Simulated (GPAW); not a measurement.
Two runs on BN (Fmm2).

```
B N
1.0
     0.00000    3.49532    2.16609
     1.25163    0.00000    2.16609
     1.25163    3.49532    0.00000
B N
1 1
Cartesian
  1.2516 3.4953 0.0002
  1.2516 3.4953 2.8881
```

The cell and positions are those that the Materials Project relaxed with its own functionals (PBE, PBE+U or r2SCAN), kept fixed. This is not the form that BN usually takes at ambient conditions.

The first (GPAW, G0W0 on LDA, PAW, 6×6×6 mesh, 30 bands, screening to 80 eV, Godby-Needs plasmon pole) moved the gap on the mesh from 3.65 eV to 5.18 eV.

Question: What gap does the second give (GPAW, G0W0 on LDA, PAW, 6×6×6 mesh, 30 bands, screening to 80 eV, multipole)?

5.18 eV, that is −0.002 eV from the first. These two treatments agree here; that need not hold for other pole counts or grids.

These stock PAW sets were not made for GW.

The 6×6×6 mesh is coarse for this cell, which bears on the long-range parts of exchange and screening.

Measured cost of this study's runs, whether or not they are used above (GPAW, LDA, BN, 2 atoms, k-mesh 6×6×6, cutoff 600 eV), all on 4 MPI ranks of Arm Neoverse V2, shared host:

| run | bands | screening cutoff | frequencies | wall time |
| --- | --- | --- | --- | --- |
| states at fixed density | 40 | – | – | 14 s |
| G0W0 | 30 | 80 eV | plasmon pole | 55 s |
| G0W0 | 30 | 80 eV | – | 58 s |

Each time is that of one step. Some steps read the files of earlier runs, which need not all be listed here.

[Paths, hosts, dates, memory and timing lines, banners, echoed tables and standing remarks are left out of the program output.]

[Logs are printed without paths, hosts, clocks, repeated set-up lines and the standing remarks that a program may print on its own settings, such as how far it seeks lower states.]

[Runs of the session that timed out or met a known fault of the program may be left out.]

[Hosts, paths, dates, database ids (printed as entryN), source tags and the programs' standing remarks are cut or masked in the printed files.]
